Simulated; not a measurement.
# Polarisability and absorbance of two-dimensional WSO (model structure), part 2 of 2

Aim: how much light one layer of WSO (model structure) absorbs, and at which energies. The structure is a model built here, which may or may not match a known phase.

DFT, PBE, plane-wave PAW, default files, scalar-relativistic, independent-particle optical response without local fields.

So far: The structure; Relaxation.

## (3) Ground state and bands

First the ground state: is it a metal or has it a gap?

This step: DFT, PBE, plane-wave PAW, default files, scalar-relativistic, ground state.

File input.yaml:

```yaml
crystal:
  lattice:
    - [3.00515375, 3.0e-09, 0.0]
    - [-1.5025768776, 2.6025394883, 0.0]
    - [0.0, 0.0, 29.46028243]
  atoms:
    - { symbol: W, position: [0.0, 0.0, 0.3298968388] }
    - { symbol: S, position: [0.3333333333, 0.6666666667, 0.2744031365] }
    - { symbol: O, position: [0.3333333333, 0.6666666667, 0.3694686933] }
  periodic: [true, true, false]
kpoints:
  mp_grid: { grid: [10, 10, 1] }
  band_path:
    path:
      - [0.0, 0.0, 0.0]
      - [0.5, 0.0, 0.0]
      - [0.33333333, 0.33333333, 0.0]
      - [0.0, 0.0, 0.0]
    npoints: 20
scf:
  occupations: { method: fermi_dirac, width: 0.05 }
  n_extra_bands: 7
hamiltonian:
  xc: pbe
  pseudopotentials: { kind: paw }
output:
  forces: true
  stress: true
  populations: true
  write_bands: true
  write_density: true
  write_potential: true
  elf: true
  volumetric_format: npy
```

Launch:

```bash
$ dft run input.yaml --threads 4 --pin off --max-ram 8192MiB --backend cpu --events-out ev --progress --plain --runs-dir out
```

Numbers of over 12 decimals in the logs are rounded to 6 here.

What it wrote:

```text
[...]
Crystal: 3 atoms, lattice volume = 230.410 Å³
Basis set: ecut = 420 eV, 4359 PW (Γ), exchange–correlation on 48×48×400 points (8 copies of the dense FFT grid, shifted against one another)
Bands: 20, of which v1, the nominal top of the filled ones, is band 13 counted from 1 (12 counted from 0)
Symmetry: 6 space group operations
[...]
k-points: 14 of 100 (time reversal used)
[...]
SCF iter   1: F=—  HF=-11855.679166 eV  |F-HF|=—  |Δ(HF+E_count)|=         —  Δρ=4.26e-3  dr2=6.30e-2  ethr=1.77e-3  ⟨swp⟩=16.7  Hψ=2947  notcnv=0
[...]
SCF iter   9: F=-11855.677234 eV  HF=-11855.677234 eV  |F-HF|=3.91e-8  |Δ(HF+E_count)|=   2.30e-7  Δρ=6.12e-6  dr2=8.35e-8  ethr=3.85e-10  ⟨swp⟩=28.7  Hψ=3892  notcnv=0
SCF 1 converged in 9 iterations: F = -11855.677234 eV  dr2 = 8.35e-8
[...]
NSCF: frozen V_eff on 61 k-points
WARN: The output density's exchange-correlation potential varies sharply where the density is thin. Do not read a vacuum level from v_tot or v_xc, or from such a field of the output density. On a cell that repeats whose density bears no net charge and no dipole along the vacuum's axis use v_es (v_loc + v_h of the components); under efield.dipole_correction with no amplitude use v_es + v_field, which holds any externa [...]
SCF converged after 9 iterations
Free energy (F): -11855.677234 eV
[...]
Internal energy: -11855.677234 eV  (E = F + TS)
E sigma→0 (E₀):  -11855.677234 eV
Fermi energy:    -4.819498 eV
[...]
--- Forces (eV/Å), atoms counted from 1 ---
  atom   1  W      0.00000000    -0.00000000    -0.00035365
  atom   2  S      0.00000000     0.00000000     0.00076197
  atom   3  O      0.00000000    -0.00000000    -0.00044481
  max |Σ_I F_I| component: 3.65e-5 eV/Å
--- 2D stress c σ (N/m, compression-positive) ---
        0.017363       0.000000       0.000000
        0.000000       0.017363       0.000000
        0.000000       0.000000       0.000000
  P = ½ c Tr σ = 0.0174 N/m
--- Band table (eV; the first three rows and the last of 14) ---
  k-point 0: bands = [... 9 lower, -9.1048, -7.8405, -7.8405, -5.6151, -3.2789, -3.2789, -2.7505, -2.7505, ... 3 higher]
  k-point 1: bands = [... 9 lower, -9.1215, -8.1647, -7.9906, -5.8084, -3.4236, -3.2774, -2.9967, -2.5386, ... 3 higher]
  k-point 2: bands = [... 9 lower, -9.7281, -8.4541, -8.2073, -6.4451, -3.6415, -3.3206, -2.9119, -1.9705, ... 3 higher]
  k-point 13: bands = [... 9 lower, -10.4817, -9.9062, -8.7541, -6.6307, -3.9338, -2.5111, -1.6505, -1.0038, ... 3 higher]
  the weakly bound empty levels are not read free of the cell's end (no_gap_told)
--- Löwdin populations: 3 sites ---
  site symbol       q [e]
     0      W     13.1178
     1      S      6.0700
     2      O      6.5963
  spilling = 0.008307 (of n_electrons = 26.000000)
```

Elapsed: 6.3 s, on 4 threads of Arm Neoverse V2, shared host; peak memory 0.54 GiB.

Numbers from this step:

* free energy: -11855.6772 eV
* Fermi energy: -4.819 eV
* gap by band count: 1.681 eV
* electrons: 26
* symmetry operations: 6
* gap on the path: 1.553 eV
* least direct gap on the path: 2.327 eV

There is a gap, 1.55 eV on the path, so no carriers' term is needed.

The electronic bands at the labelled points (eV, zero at the Fermi level; v1 is the highest filled band, c1 the lowest empty one):

```tsv
point	v4	v3	v2	v1	c1	c2	c3	c4
Γ	-4.29	-3.02	-3.02	-0.80	1.54	1.54	2.07	2.07
halfway	-5.39	-3.69	-3.41	-1.99	1.15	1.52	2.14	3.15
M	-5.91	-3.81	-3.13	-2.13	1.72	2.19	2.75	3.81
halfway	-5.44	-4.45	-3.85	-1.86	1.30	2.27	3.22	3.32
K	-5.83	-5.00	-4.00	-1.74	0.76	2.33	3.19	3.94
halfway	-5.23	-4.17	-3.43	-2.05	1.00	1.84	2.13	3.35
Γ	-4.29	-3.02	-3.02	-0.80	1.54	1.54	2.07	2.07
```

ELF in the ca plane at fractional y = 0.667, with atoms of S and O within 0.2 Å of it. It is the smooth field of the valence electrons, not physical close to the nuclei.

Ten even steps from '0' (0.00) to '9' (0.94), each cell a mean:
```
00000000000000000123332244111000000000000000
00000000000000000012331244111000000000000000
00000000000000013577775222245421000000000000
00000000000000247998787412588864100000000000
00000000000001379996147413766985200000000000
00000000000001379995037413756986200000000000
00000000000000258998787412688874100000000000
00000000000000014678875222256531000000000000
```
Atoms in or near the plane, at fractional coordinates: S at (0.27, 0.33), O at (0.37, 0.33).

Valence density in the ca plane at fractional y = 0.667, with atoms of S and O within 0.2 Å of it. It is the smooth field of the valence electrons, not physical close to the nuclei.

Ten steps, logarithmic in the rise over the least value, from '0' (0.0 e/Å³) to '9' (6.3 e/Å³), each cell a mean:
```
00000000000000000123334566432100000000000000
00000000000000000122333566432100000000000000
00000000000000000234444455444310000000000000
00000000000000001356665444577531000000000000
00000000000000002466465434799841000000000000
00000000000000002465455434799842000000000000
00000000000000001356665444677631000000000000
00000000000000001234554454444310000000000000
```
Atoms in or near the plane, at fractional coordinates: S at (0.27, 0.33), O at (0.37, 0.33).

## (4) Spectrum

The spectrum is a sum over vertical transitions between filled and empty bands at the fixed density, so many empty bands are needed.

This step: DFT, PBE, plane-wave PAW, default files, scalar-relativistic, independent-particle optical response without local fields.

input.yaml, the sections that differ from step 3:

```yaml
kpoints:
  mp_grid: { grid: [10, 10, 1] }
scf:
  occupations: { method: fixed }
output:
  optics:
    e_range: [0, 10]
    de: 0.05
    sigma: 0.1
    nscf_kmesh: { grid: [18, 18, 1] }
    bands: { spectra_wanted_up_to: 10 }
# crystal, hamiltonian: as in step 3
```

What it wrote:

```text
[...]
Crystal: 3 atoms, lattice volume = 230.410 Å³
Basis set: ecut = 420 eV, 4359 PW (Γ)
Bands: 17, of which v1, the nominal top of the filled ones, is band 13 counted from 1 (12 counted from 0)
Symmetry: 6 space group operations
[...]
k-points: 14 of 100 (time reversal used)
[...]
SCF iter   1: F=—  HF=-11855.678840 eV  |F-HF|=—  |Δ(HF+E_count)|=         —  Δρ=4.27e-3  dr2=6.30e-2  ethr=1.77e-3  ⟨swp⟩=7.7  Hψ=1672  notcnv=0  defer=28
[...]
SCF iter  13: F=-11855.677218 eV  HF=-11855.677218 eV  |F-HF|=1.09e-11  |Δ(HF+E_count)|=  1.27e-11  Δρ=2.12e-8  dr2=6.89e-12  ethr=1.00e-12  ⟨swp⟩=3.0  Hψ=469  notcnv=0
SCF 1 converged in 13 iterations: F = -11855.677218 eV  dr2 = 6.89e-12
[...]
output.optics: what the bands over the 34 summed would add to eps1, eps2 and the energy-loss function is held between a lower and an upper bound (10 Lanczos steps). eps1, eps2 and their loss function (loss_summed_bands) are given on every row as the summed bands alone make them. Along an axis, on a row where the two bounds hold the loss function to about 1 % of the greater of itself and 0.5 % of |1/eps|, its cell (loss_completed) is given, with the completed eps1 and eps2 that it is formed of (a cell that is left empty reads nan in the table and null in the record). The two bounds hold it so along every axis on all 201 rows up to 10.000 eV. [rest of the remark cut]
SCF converged after 13 iterations
Free energy (F): -11855.677218 eV
[...]
Internal energy: -11855.677218 eV  (E = F + TS)
E sigma→0 (E₀):  -11855.677218 eV
Fermi energy:    -5.614699 eV
[...]
--- Band table (eV; the first three rows and the last of 14) ---
  k-point 0: bands = [... 9 lower, -9.1043, -7.8400, -7.8400, -5.6147, -3.2785, -3.2785, -2.7500, -2.7500]
  k-point 1: bands = [... 9 lower, -9.1211, -8.1642, -7.9901, -5.8080, -3.4231, -3.2770, -2.9962, -2.5381]
  k-point 2: bands = [... 9 lower, -9.7276, -8.4537, -8.2068, -6.4447, -3.6410, -3.3202, -2.9115, -1.9701]
  k-point 13: bands = [... 9 lower, -10.4813, -9.9058, -8.7536, -6.6303, -3.9334, -2.5106, -1.6500, -1.0034]
```

Elapsed: 29 s, on 4 threads; peak memory 0.98 GiB; 1.8 min of CPU time.

This step gave:

```
static polarisability along x                         : 5.453 Å
onset (0.5 % absorbance, or the direct gap if higher) : 2.328 eV
strongest absorbance peak                             : 4.955 eV
peak absorbance                                       : 27.91 %
least direct gap on the mesh                          : 2.328 eV
bands summed                                          : 34
spectra valid up to                                   : 14.66 eV
program's estimate of the k-sum error in Im epsilon   : 0.08 %
electrons in the f-sum                                : 17.22
```

The absorbance of the free sheet, E ∥ x or y has structure finer than the step of the table below, so its rows give means over 0.25 eV, whole bins alone (the curve runs from 0 to 10 eV). Peaks (eV: height): 3.300: 16.1, 4.200: 18.1, 4.950: 27.9, 8.550: 17.6.

Table of absorbance of the free sheet, E ∥ x or y by photon energy; means over each step:

```tsv
photon energy (eV)	absorbance of the free sheet, E ∥ x or y (%)
1.75	0
2.00	0.00572
2.25	2.47
2.50	10.1
2.75	12.0
3.00	13.0
3.25	15.1
3.50	11.9
3.75	8.41
4.00	8.62
4.25	15.0
4.50	11.6
4.75	17.7
5.00	25.3
5.25	16.6
5.50	13.9
5.75	14.5
6.00	16.2
6.25	13.5
6.50	11.7
6.75	10.1
7.00	10.1
7.25	12.3
7.50	13.9
7.75	13.5
8.00	11.6
8.25	14.3
8.50	16.6
8.75	13.7
9.00	13.3
9.25	10.5
9.50	9.10
9.75	9.67
```

The Im polarisability per area, E ∥ x or y has structure finer than the step of the table below, so its rows give means over 0.25 eV, whole bins alone (the curve runs from 0 to 10 eV). Peaks (eV: height): 3.300: 9.23, 4.200: 8.40, 4.950: 12.8.

The Im polarisability per area, E ∥ x or y by photon energy; means over each step:

photon energy (eV), Im polarisability per area, E ∥ x or y (Å) and a bar:
```
     1.75        0.0 
     2.00        0.0 
     2.25        1.8 #####
     2.50        7.1 ###################
     2.75        7.9 #####################
     3.00        7.9 #####################
     3.25        8.7 #######################
     3.50        6.2 #################
     3.75        3.9 ##########
     4.00        3.8 ##########
     4.25        6.7 ##################
     4.50        4.6 ############
     4.75        7.4 ####################
     5.00       11.1 ##############################
     5.25        6.1 ################
     5.50        4.7 #############
     5.75        4.7 #############
     6.00        5.1 ##############
     6.25        4.0 ###########
     6.50        3.2 #########
     6.75        2.6 #######
     7.00        2.5 #######
     7.25        3.0 ########
     7.50        3.4 #########
     7.75        3.2 #########
     8.00        2.6 #######
     8.25        3.2 #########
     8.50        3.7 ##########
     8.75        2.9 ########
     9.00        2.7 #######
     9.25        2.0 #####
     9.50        1.7 ####
     9.75        1.7 #####
```

Table of Re polarisability per area, E ∥ x or y by photon energy:

```tsv
photon energy (eV)	Re polarisability per area, E ∥ x or y (Å)
0.0	5.45
0.5	5.55
1.0	5.87
1.5	6.57
2.0	8.40
2.5	10.5
3.0	5.29
3.5	0.549
4.0	4.95
4.5	4.40
5.0	-1.04
5.5	-1.27
6.0	-1.24
6.5	-1.19
7.0	-0.557
7.5	-0.381
8.0	-0.633
8.5	-0.795
9.0	-1.96
9.5	-1.39
10.0	-1.03
```

## (5) Static response with local fields

A static field by perturbation theory: the induced potential is included, and the Born charges come with it.

This step: DFT, PBE, plane-wave PAW, default files, scalar-relativistic, static field response by perturbation theory with local fields.

Edit input.yaml of step 4 so:

```diff
@@ -17,8 +17,2 @@
   pseudopotentials: { kind: paw }
-output:
-  optics:
-    e_range: [0, 10]
-    de: 0.05
-    sigma: 0.1
-    nscf_kmesh: { grid: [18, 18, 1] }
-    bands: { spectra_wanted_up_to: 10 }
+dielectric: {}
```

What it wrote:

```text
[...]
Crystal: 3 atoms, lattice volume = 230.410 Å³
Basis set: ecut = 420 eV, 4359 PW (Γ), exchange–correlation on 48×48×400 points (8 copies of the dense FFT grid, shifted against one another)
Bands: 17, of which v1, the nominal top of the filled ones, is band 13 counted from 1 (12 counted from 0)
Symmetry: 6 space group operations
k-points: 31 of 100 (irreducible under 2 space group operations, time reversal used)
[...]
SCF iter   1: F=—  HF=-11855.678839 eV  |F-HF|=—  |Δ(HF+E_count)|=         —  Δρ=4.27e-3  dr2=6.30e-2  ethr=1.77e-3  ⟨swp⟩=7.7  Hψ=3717  notcnv=0  defer=62
[...]
SCF iter  11: F=-11855.677234 eV  HF=-11855.677234 eV  |F-HF|=2.91e-11  |Δ(HF+E_count)|=  3.82e-11  Δρ=1.67e-7  dr2=4.14e-11  ethr=1.00e-12  ⟨swp⟩=10.3  Hψ=3980  notcnv=0
SCF 1 converged in 11 iterations: F = -11855.677234 eV  dr2 = 4.14e-11
[...]
DFPT response loops at Γ: preconditioner auto → none (the input reference at scf.mixing.eps_inf says where Resta's filter doesn't serve); β = 0.50; Broyden in place of MSR1
── the response to a field inside a basis, on 10×10×1 k-points: an SCF that follows is theirs, and a resumed run solves both again ──
Bands: 14, of which v1, the nominal top of the filled ones, is band 13 counted from 1 (12 counted from 0)
k-points: 30 of 100 (irreducible under 2 space group operations, time reversal used)
[...]
Eigensolver: Dense (30 Hₖ)
SCF iter   1: F=—  HF=-11855.672144 eV  |F-HF|=—  |Δ(HF+E_count)|=         —  Δρ=1.56e-4  dr2=1.10e-5  ethr=1.00e-1
[...]
SCF iter   5: F=-11855.672148 eV  HF=-11855.672148 eV  |F-HF|=1.16e-8  |Δ(HF+E_count)|=   7.55e-7  Δρ=9.66e-6  dr2=9.61e-8  ethr=3.37e-8
SCF 1 converged in 5 iterations: F = -11855.672148 eV  dr2 = 9.61e-8
[...]
SCF converged after 11 iterations
Free energy (F): -11855.677234 eV
[...]
Internal energy: -11855.677234 eV  (E = F + TS)
E sigma→0 (E₀):  -11855.677234 eV
Fermi energy:    -5.614813 eV
[...]
--- Band table (eV; the first three rows and the last of 31) ---
  k-point 0: bands = [... 9 lower, -9.1044, -7.8401, -7.8401, -5.6148, -3.2786, -3.2786, -2.7501, -2.7501]
  k-point 1: bands = [... 9 lower, -9.1212, -8.1643, -7.9901, -5.8081, -3.4232, -3.2770, -2.9963, -2.5382]
  k-point 2: bands = [... 9 lower, -9.7277, -8.4537, -8.2069, -6.4447, -3.6412, -3.3203, -2.9116, -1.9701]
  k-point 30: bands = [... 9 lower, -10.2335, -9.5765, -8.5679, -6.8578, -3.5788, -2.6458, -1.9101, -1.2372]
--- Dielectric response (ions clamped): 3 representative field directions + reference, inside a basis on a mesh of 100 k-points (Σ response iterations 18) ---
  ε∞ (high-frequency dielectric tensor):
        3.221057    -0.000000    -0.000000
       -0.000000     3.221057    -0.000000
       -0.000000    -0.000000     1.145593
  α∞ (the layer's polarisability for a field applied outside it; Å, Gaussian; ε∞ is over the cell's 29.460 Å):
        5.206990    -0.000000    -0.000000
       -0.000000     5.206990    -0.000000
       -0.000000    -0.000000     0.341324
  Born effective charges Z* (e; rows j = field, columns β = displacement):
    site 0:
         1.58899   -0.00000   -0.00000
        -0.00000    1.58899    0.00000
        -0.00000    0.00000    0.20923
    site 1:
         0.60830   -0.00000    0.00000
        -0.00000    0.60830   -0.00000
         0.00000   -0.00000    0.01490
    site 2:
        -2.19729    0.00000    0.00000
         0.00000   -2.19729    0.00000
         0.00000    0.00000   -0.22414
  Z* charge neutrality: 7.460e-4 e pre-enforcement
  solved inside a basis spanned on kpoints, on 10×10×1 k-points, its susceptibility summed on 14×14×1: ε∞ is read to err by 8.9e-3, Z* by 1.5e-2 e (field_mesh: kpoints solves on kpoints); Z* is corrected for what the basis lacks
```

The job ended after 32 s (4 threads; peak memory 0.96 GiB).

Numbers from this step:

| Property | Result |
| --- | --- |
| static polarisability along x | 5.207 Å |

Polarisability per area with local fields (Å):

```
5.21 0.00 0.00
0.00 5.21 0.00
0.00 0.00 0.34
```

Diagonal elements. Born, by row:

```tsv
atom	Z*xx (e)	Z*yy (e)	Z*zz (e)
W1	1.589	1.589	0.209
S2	0.608	0.608	0.015
O3	-2.197	-2.197	-0.224
```

The principal values of the polarisability per area with local fields are 0.34, 5.21 and 5.21 Å.

## (6) Outcome

```json
{"gap on the path": "1.55 eV", "least direct gap on the path": "2.33 eV", "static polarisability along x": "5.45 Å", "onset (0.5 % absorbance, or the direct gap if higher)": "2.33 eV", "strongest absorbance peak": "4.96 eV", "peak absorbance": "27.9 %", "static polarisability along x (static response with local fields)": "5.21 Å"}
```

**Reading.** At this level (PBE, independent particles) the WSO sheet has a static in-plane polarisability of 5.45 Å (5.21 Å with local fields) and absorbs 1.6 % of green light at normal incidence. The gap is indirect (1.55 eV), so absorption without phonons can begin only at the direct gap of 2.33 eV. Lines 0.1 eV wide carry a tail of absorption under the direct gap, past the threshold already at 2.20 eV. In the base run the highest peak of the absorbance is 27.9 % of normally incident light, at 4.96 eV (E ∥ x, up to 10 eV). With local fields and the functional's kernel the static response is 5.21 against 5.45 for independent particles (-5 %). In the base spectrum excitons and phonon-assisted transitions are missing, and so are local fields; PBE gaps are as a rule too small, which pulls the onset down and the polarisability up. In the base run ε includes the program's bounded estimate of what the bands above those summed add. Spin-orbit coupling is left out although heavy atoms are present. In the base run the cell is 29.5 Å high, and the in-plane polarisability is (ε − 1) times that height over 4π; a run in another cell uses its own height.

[Logs are printed without paths, hosts, clocks, repeated set-up lines and the standing remarks that a program may print on its own settings, such as how far it seeks lower states.]

[Hosts, paths, dates, database ids (printed as entryN), source tags and the programs' standing remarks are cut or masked in the printed files.]
